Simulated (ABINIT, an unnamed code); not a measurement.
# Do two plane-wave codes agree on CaO2 (I4/mmm)?, part 2 of 3

Aim: repeat a many-body step on CaO2 (I4/mmm) in a second program.

ABINIT 10.8.3 and the unnamed code; PBEsol and many-body steps on it, plane waves. Known limits of the many-body steps: not at the basis limit; coarse k mesh.

So far. Step 3 (Screening, 4×4×4 mesh, 34 bands, screening to 114.3 eV): Local fields lower ε∞ by 7 %. On a Γ-centred mesh this coarse the value itself is usually too large, while a short band sum pulls it down. Step 4 (ABINIT, norm-conserving, Godby-Needs plasmon pole): The gap on the mesh goes from 2.93 eV to 5.81 eV, a correction of +2.87 eV.

## (6) ABINIT, norm-conserving, contour deformation

This step: G0W0 on PBEsol, plane waves, norm-conserving pseudopotentials.

The input, run.abi:

```
acell 3*1.0 Angstrom
rprim 
  -1.640122151100 1.640122151100 3.357568460000
  1.640122151100 -1.640122151100 3.357568460000
  1.640122151100 1.640122151100 -3.357568460000
ntypat 2
znucl 20 8
natom 3
typat 1 2 2
xred 
  0.500000000000 0.500000000000 0.000000000000
  0.887950980000 0.887950980000 0.000000000000
  0.112049020000 0.112049020000 0.000000000000
pp_dirpath "pseudos"
pseudos "Ca.upf, O.upf"
ecut 36
ngkpt 4 4 4
nshiftk 1
shiftk 0 0 0
kptopt 1
chksymbreak 0
istwfk *1
occopt 1
irdwfk 1
optdriver 4
nband 34
gwcalctyp 2
ecutsigx 36
symsigma 1
nkptgw 3
kptgw 
  0.5000000000 0.5000000000 0.5000000000
  -0.2500000000 -0.2500000000 0.2500000000
  0.0000000000 0.0000000000 0.0000000000
bdgw 
  10 13
  10 13
  10 13
ecuteps 4.2
irdscr 1
indata_prefix "in"
outdata_prefix "out"
tmpdata_prefix "tmp"
```

Started as:

```bash
$ OMP_NUM_THREADS=1 mpirun -n 4 abinit run.abi > log
```

Numbers of over 12 decimals in the logs are rounded to 6 here.

The log of the run:

```text
.Version 10.8.3 of ABINIT. v10.8.2 released Aug 2026.

 Symmetries : space group I4/m m m (#139); Bravais tI (body-center tetrag.)
[... echo of the input left out ...]
== DATASET  1 ==================================================================
-   mpi_nproc: 4, omp_nthreads: 1 (-1 if OMP is not activated)

--- !DatasetInfo
iteration_state: {dtset: 1, }
dimensions: {natom: 3, nkpt: 13, mband: 34, nsppol: 1, nspinor: 1, nspden: 1, mpw: 2540, }
cutoff_energies: {ecut:  36.0, pawecutdg:  -1.0, }
electrons: {nelect:   2.20000000E+01, charge:   0.00000000E+00, occopt:   1.00000000E+00, tsmear:   1.00000000E-02, }

 SIGMA: Calculation of the GW corrections

 Based on a program developped by R.W. Godby, V. Olevano, G. Onida, and L. Reining.
 Incorporated in ABINIT by V. Olevano, G.-M. Rignanese, and M. Torrent.
.Using double precision arithmetic ; gwpc =  8

[... cell and pseudopotentials left out ...]
--------------------------------------------------------------------------------

 ==== K-mesh for the wavefunctions ====
 Number of points in the irreducible wedge :    13
[... list of points left out ...]
 Together with 16 symmetry operations and time-reversal symmetry
 yields    64 points in the full Brillouin Zone.

 ==== Q-mesh for screening function ====
 Number of points in the irreducible wedge :    13
[... list of points left out ...]
 Together with 16 symmetry operations and time-reversal symmetry
 yields    64 points in the full Brillouin Zone.

 vcoul_init : cutoff-mode = AUXILIARY_FUNCTION
 q-points for optical limit:   1
     1)      0.000010    0.000020    0.000030
 setmesh: FFT mesh size selected  =   120x  120x  120
          total number of points  =      1728000

 Number of electrons calculated from density =   22.0000; Expected =   22.0000
[...]
number of plane-waves for wavefunctions          2525
 number of bands                                    34
 number of q-points in IBZ                          13
 number of frequencies                              24
 number of real frequencies                         16
 number of imag frequencies                          8

 matrix elements of self-energy operator (all in [eV])

 Perturbative Calculation

--- !SelfEnergy_ee
iteration_state: {dtset: 1, }
kpoint     : [   0.500,    0.500,    0.500, ]
spin       : 1
KS_gap     :    2.936
QP_gap     :    5.644
Delta_QP_KS:    2.708
data: !SigmaeeData |
     Band     E0 <VxcDFT>   SigX SigC(E0)      Z dSigC/dE  Sig(E)    E-E0       E
       10   5.158 -20.226 -25.887   4.995   0.754  -0.325 -20.728  -0.503   4.655
       10   0.000   0.000   0.000   0.000   0.000   0.000   0.000   0.000   0.000
       11   5.158 -20.226 -25.887   4.995   0.754  -0.325 -20.728  -0.503   4.655
[...]
--- !SelfEnergy_ee
iteration_state: {dtset: 1, }
kpoint     : [  -0.250,   -0.250,    0.250, ]
spin       : 1
KS_gap     :    3.467
QP_gap     :    6.314
Delta_QP_KS:    2.847
data: !SigmaeeData |
     Band     E0 <VxcDFT>   SigX SigC(E0)      Z dSigC/dE  Sig(E)    E-E0       E
[...]
--- !SelfEnergy_ee
iteration_state: {dtset: 1, }
kpoint     : [   0.000,    0.000,    0.000, ]
spin       : 1
KS_gap     :    4.770
QP_gap     :    7.964
Delta_QP_KS:    3.194
data: !SigmaeeData |
     Band     E0 <VxcDFT>   SigX SigC(E0)      Z dSigC/dE  Sig(E)    E-E0       E
[...]
13   9.572 -20.399 -12.835  -4.031   0.698  -0.432 -17.933   2.467  12.039
       13   0.000   0.000   0.000  -0.014   0.000   0.000  -0.010  -0.010  -0.010

== END DATASET(S) ==============================================================
================================================================================

 -outvars: echo values of variables after computation  --------
           etotal      0.0000000000E+00
            nband          34
             nkpt          13
          spgroup         139
 [... the other variables as echoed above ...]

 Calculation completed.
```

Numbers from this step:

| Quantity | Value |
| --- | --- |
| G0W0 gap on the points computed | 5.644 eV |
| starting gap on the mesh | 2.935 eV |
| k of the valence top | 0.5, 0.5, 0.5 |
| k of the conduction bottom | 0.5, 0.5, 0.5 |
| Z at the valence top | 0.754 |
| Z at the conduction bottom | 0.763 |
| least direct G0W0 gap on the computed points | 5.644 eV |

Against G0W0 in ABINIT (4×4×4 mesh, 34 bands, screening to 114.3 eV, Godby-Needs plasmon pole), the gap moves by −0.163 eV.

## (7) the unnamed code, norm-conserving, Godby-Needs plasmon pole

This step: unnamed code; G0W0 on PBEsol, plane waves, norm-conserving pseudopotentials.

G0W0 replaces the xc potential by the self-energy, built once from these orbitals. Only a window of levels is corrected, while the sums run over the empty bands that the input names.

The input, input.yaml:

```yaml
crystal:
  lattice:
    - [-1.6401221511, 1.6401221511, 3.35756846]
    - [1.6401221511, -1.6401221511, 3.35756846]
    - [1.6401221511, 1.6401221511, -3.35756846]
  atoms:
    - { symbol: Ca, position: [0.5, 0.5, 0.0] }
    - { symbol: O, position: [0.88795098, 0.88795098, 0.0] }
    - { symbol: O, position: [0.11204902, 0.11204902, 0.0] }
kpoints:
  mp_grid: { grid: [4, 4, 4] }
hamiltonian:
  xc: pbesol
  pseudopotentials: { kind: nc, accuracy: standard }
scf:
  occupations: { method: fixed }
gw:
  n_empty_bands: 23
  ecut_chi: 114.29
  qp_bands: [v2, c2]
  qp_kpoints: [[0.5, 0.5, 0.5], [-0.25, -0.25, 0.25], [0.0, 0.0, 0.0]]
  screening: { model: godby_needs }
  pair_densities: pseudo
  plasmon_pole_fit_frequency: 28.9768
basis:
  ecutwfc: 979.61
```

Started as:

```bash
$ dft run input.yaml --threads 4 --pin off --max-ram 7372MiB --backend cpu --events-out ev --progress --plain --runs-dir out
```

The log of the run:

```text
Warning: basis.ecutwfc = 979.61 eV is below the records' recommended 1142.878222 eV, and the density's cutoff is lower with it unless basis.ecutrho_ratio is high enough to keep the records' density cutoff: compare with a run at a higher cutoff
Engine: dft, aarch64-unknown-linux-gnu
Pseudopotentials: kind: nc
Pseudopotential: Ca, nc, valence charge 10, recommended cutoff 925.187132 eV (normal), Ca.nc.paw (PseudoDojo's, or run here from an input of PseudoDojo's; its table is named by hamiltonian.pseudopotentials.accuracy)
Pseudopotential: O, nc, valence charge 6, recommended cutoff 1142.878222 eV (normal), O.nc.paw (PseudoDojo's, or run here from an input of PseudoDojo's; its table is named by hamiltonian.pseudopotentials.accuracy)
Functional definition: PBEsol
  exchange = pbesol_x
  correlation = pbesol_c
Crystal: 3 atoms, lattice volume = 36.127 Å³
Basis set: ecut = 979.61 eV, 2525 PW (Γ)
Bands: 15, of which v1, the nominal top of the filled ones, is band 11 counted from 1 (10 counted from 0)
Symmetry: 16 space group operations
Space group: I4/mmm (ITA 139), of the structure as read, at distance tolerance 3.3e-5 Å
k-points: 13 of 64
Non-local potential: Ca, projectors of the file, l = 0: 2, l = 1: 2, l = 2: 2
Non-local potential: O, projectors of the file, l = 0: 2, l = 1: 2, l = 2: 1
Initial density: superposition of atomic densities (chi_scale 0.1, normalization cell, long waves kept (reshape's long-wave potential 0.00 eV rms))
Initial wavefunctions: pseudopotential atomic-orbital guess
Functional: x = pbesol(κ = 0.804, μ = 0.123457), c = pbesol(β = 0.046)
SCF iter   1: F=—  HF=-1952.321802 eV  |F-HF|=—  |Δ(HF+E_count)|=         —  Δρ=1.49e-1  dr2=6.82e0  ethr=3.10e-3  ⟨swp⟩=6.3  Hψ=1208  notcnv=0  defer=15
preconditioner: auto → none  [insulator: Δε(μ)=0.498 eV  Ē_g=15.855 eV  n_scr=10 (ndim 8)  ℏωp=27.6 eV  f_vac=0.000  ε∞_Penn≈4.0]
SCF iter   2: F=—  HF=-1950.640361 eV  |F-HF|=—  |Δ(HF+E_count)|=    1.68e0  Δρ=9.91e-2  dr2=1.94e0  ethr=3.10e-3  ⟨swp⟩=4.6  Hψ=579  notcnv=0  defer=22
SCF iter   3: F=—  HF=-1950.098276 eV  |F-HF|=—  |Δ(HF+E_count)|=   5.42e-1  Δρ=3.72e-2  dr2=1.26e-1  ethr=3.10e-3  ⟨swp⟩=3.3  Hψ=411  notcnv=0  defer=22
SCF iter   4: F=—  HF=-1950.072432 eV  |F-HF|=—  |Δ(HF+E_count)|=   2.58e-2  Δρ=7.02e-3  dr2=9.69e-3  ethr=5.75e-4  ⟨swp⟩=2.8  Hψ=415  notcnv=0  defer=24
SCF iter   5: F=—  HF=-1950.070202 eV  |F-HF|=—  |Δ(HF+E_count)|=   2.23e-3  Δρ=9.25e-4  dr2=1.00e-4  ethr=4.40e-5  ⟨swp⟩=3.6  Hψ=389  notcnv=0  defer=26
SCF iter   6: F=—  HF=-1950.070261 eV  |F-HF|=—  |Δ(HF+E_count)|=   5.92e-5  Δρ=2.44e-4  dr2=8.64e-6  ethr=4.54e-7  ⟨swp⟩=2.5  Hψ=349  notcnv=0  defer=26
SCF iter   7: F=—  HF=-1950.070268 eV  |F-HF|=—  |Δ(HF+E_count)|=   6.48e-6  Δρ=2.44e-5  dr2=1.77e-7  ethr=3.93e-8  ⟨swp⟩=2.5  Hψ=298  notcnv=0  defer=26
SCF iter   8: F=-1950.070268 eV  HF=-1950.070268 eV  |F-HF|=1.75e-9  |Δ(HF+E_count)|=   1.38e-8  Δρ=3.26e-6  dr2=4.09e-9  ethr=4.55e-10  ⟨swp⟩=7.8  Hψ=1055  notcnv=0
SCF 1 converged in 8 iterations: F = -1950.070268 eV  dr2 = 4.09e-9
NSCF: frozen V_eff on 13 k-points
G₀W₀ screening: q 1/13
[... further progress lines ...]
NSCF: frozen V_eff on 1 k-points
NSCF: frozen V_eff on 1 k-points
SCF converged after 8 iterations
Free energy (F): -1950.070268 eV
Harris-Foulkes:  -1950.070268 eV  (|F-HF|=1.75e-9)
Internal energy: -1950.070268 eV  (E = F + TS)
E sigma→0 (E₀):  -1950.070268 eV
Fermi energy:    7.941125 eV
--- Per-component energies (eV) ---
  E_band       = -125.927233
  E_kinetic    = 954.825624
  E_local      = -1395.853966  (includes V_loc(G=0)·N_el)
  E_nonlocal   = -47.641713
  E_hartree    = 401.933916
  E_xc         = -422.129508
  E_vxc        = -441.124059  (∫ρ·V_xc dr)
  E_ewald      = -1441.204620
  E_smearing   = -0.000000  (= −TS)
  E_closure    = 0.000000  (closes the sum)
  Σ components = -1950.070268   (vs F -1950.070268, Δ=0.00e0)
--- Band table (eV; the first three rows and the last of 13) ---
  k-point 0: bands = [... 7 lower, 4.5280, 4.5280, 6.8015, 6.8015, 11.5695, 12.3551, 13.5194, 14.8113]
  k-point 1: bands = [... 7 lower, 3.2430, 4.1924, 5.9582, 7.4958, 12.1821, 13.9614, 14.6375, 14.7844]
  k-point 2: bands = [... 7 lower, 3.2174, 4.0816, 5.2353, 7.2523, 11.8919, 15.0689, 15.3953, 15.5673]
  k-point 12: bands = [... 7 lower, 4.0728, 4.0728, 7.9411, 7.9411, 10.8764, 10.9556, 14.1180, 15.0861]
--- G₀W₀: ω_p = 28.9768 eV, 64 q-points, 23 empty bands' worth ---
  eigenvalues of the whole cell's RPA ε∞ on this k-mesh (on a slab, of 1 + 4πα/V) = 3.3151, 3.3151, 3.5779; static W/v taken at q = 0 is 0.294789
  GN-PPA: 192478/646065 pairs with Re ω̃² < 0 across q-mesh
  bands read: the sum over 34 bands ends inside a degenerate multiplet in 2 slots, whose members it reads at an even weight; the widest, k=8: bands 34 to 35 (counted from 1) at 1/2 each
  `?` marks the rows in doubt; gw_qp.tsv's column doubts and the gw_qp event give each row's grounds
    ik  band        ε_KS         Σx   Σc(E_QP)       V_xc       Z   E_QP_lin       E_QP  E_QP is
     0    10      6.8015   -24.5870     5.2071   -18.5889  0.7913     6.0069     6.0105  root
     0    11      6.8015   -24.5870     5.2071   -18.5889  0.7913     6.0069     6.0105  root
     0    12     11.5695    -6.4559    -4.1153   -13.0951  0.8546    14.1266    14.0933  root
     0    13     12.3551   -12.8384    -4.7853   -20.3985  0.8355    15.3419    15.1298  root ?
     8    10      7.4088   -25.3807     5.2343   -19.4667  0.7928     6.7243     6.7292  root
     8    11      7.4088   -25.3807     5.2343   -19.4667  0.7928     6.7243     6.7292  root
     8    12     10.8753   -11.2130    -4.0232   -17.5435  0.8109    13.2073    13.1826  root
     8    13     11.2414    -6.2603    -4.0213   -12.6696  0.8565    13.6581    13.6295  root
    12    10      7.9411   -26.0784     5.2617   -20.2248  0.7930     7.3469     7.3493  root
    12    11      7.9411   -26.0784     5.2617   -20.2248  0.7930     7.3469     7.3493  root
    12    12     10.8764   -11.6830    -4.0418   -17.9952  0.8055    13.1539    13.1470  root
    12    13     10.9556    -6.1217    -3.9496   -12.3564  0.8579    13.2663    13.2406  root
```

Run time: 2.3 s. Hardware: 4 threads; peak memory 0.3 GiB.

Reading the cycles: dr2 is the Hartree energy of the density residual (eV), the measure of convergence; HF is the Harris–Foulkes estimate of the energy, which meets the free energy F at convergence.

Numbers from this step:

- G0W0 gap on the points computed: 5.798 eV
- starting gap on the mesh: 2.934 eV
- Z at the valence top: 0.7930
- Z at the conduction bottom: 0.8055
- k of the valence top: -0.5, -0.5, -0.5
- k of the conduction bottom: -0.5, -0.5, -0.5
- gap by the linearised equation: 5.807 eV

Against G0W0 in ABINIT (4×4×4 mesh, 34 bands, screening to 114.3 eV, Godby-Needs plasmon pole), the gap moves by −0.009 eV.

[end of part 2 of 3]

[Paths, hosts, dates, memory and timing lines, banners, echoed tables and standing remarks are left out of the program output.]

[Logs are printed without paths, hosts, clocks, repeated set-up lines and the standing remarks that a program may print on its own settings, such as how far it seeks lower states.]

[Runs of the session that timed out or met a known fault of the program may be left out.]

[Hosts, paths, dates, database ids (printed as entryN), source tags and the programs' standing remarks are cut or masked in the printed files.]

[G0W0 gaps are taken among the corrected bands and points alone; a level outside them can change the order at an edge.]

[Where the unnamed code stands beside ABINIT at settings called matched, ABINIT's density can come from a denser mesh and the files from another edition; pairs whose starting gaps differed by over 0.03 eV were left out, so agreement reads better than it is.]
